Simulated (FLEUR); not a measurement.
Computed results, one entry a study.

```xyz
6
Lattice="3.830 0.000 0.000 0.000 3.830 0.000 0.000 0.000 6.853" Properties=species:S:1:pos:R:3 pbc="T T T" subject="Magnetic state of GdSF from several starts" method="PBE with U = 6 eV on Gd f; all-electron FLAPW, Dirac cores, scalar-relativistic bands (and 1 further level or step)" program="FLEUR MaX-R8.1" settings_of_one_run="kmax 3.64 1/bohr, gmax 10.9 1/bohr, muffin tin radii Gd: 2.8, S: 2.44, F: 1.65 bohr, lmax Gd: [10, 8], S: [10, 8], F: [6, 4], hist occupations, smearing width 0.03 eV, mixer Anderson, mixing 0.05, max iterations 130, stop 0.0001 me/bohr³, collinear spin, 6×6×6 k-mesh, double counting FLL, mesh matched on, seeded occupations whole cubic f orbitals, Hund's first rule, starting moments 7 7 0 0 0 0 μB" cost="3 runs, 19 min in all on 2 MPI ranks of Arm Neoverse V1, shared host (the runs of this entry)" notes="The run is spin-polarised, with a total moment of 14.00 μB a cell. This is the lowest of 2 finished starts, no proof of the ground state." lowest_state_found="ferromagnetic (initial ferro ++)" largest_site_spin_moment="7.03 μB" next_finished_state="antiferromagnetic, 0.246 meV a seeded atom higher" orbital_moment_on_the_atom_of_largest_spin_along_its_spin_spin_orbit_run="0.00192 μB" spin_plus_orbital_moment="Gd 7.02 μB"
Gd    1.915    0.000    1.573
Gd    0.000    1.915    5.280
S     1.915    0.000    4.420
S     0.000    1.915    2.433
F     0.000    0.000    0.000
F     1.915    1.915    0.000
```

[Logs and program files are shortened in this print: banners, set-up blocks, solver, clock and traceback lines can be left out without a mark of their own.]

[Logs are printed without paths, hosts, clocks, repeated set-up lines and the standing remarks that a program may print on its own settings, such as how far it seeks lower states.]

[Hosts, paths, dates, database ids (printed as entryN), source tags and the programs' standing remarks are cut or masked in the printed files.]

[Where a cell is said to come from a database of computed structures, the database is the Materials Project.]
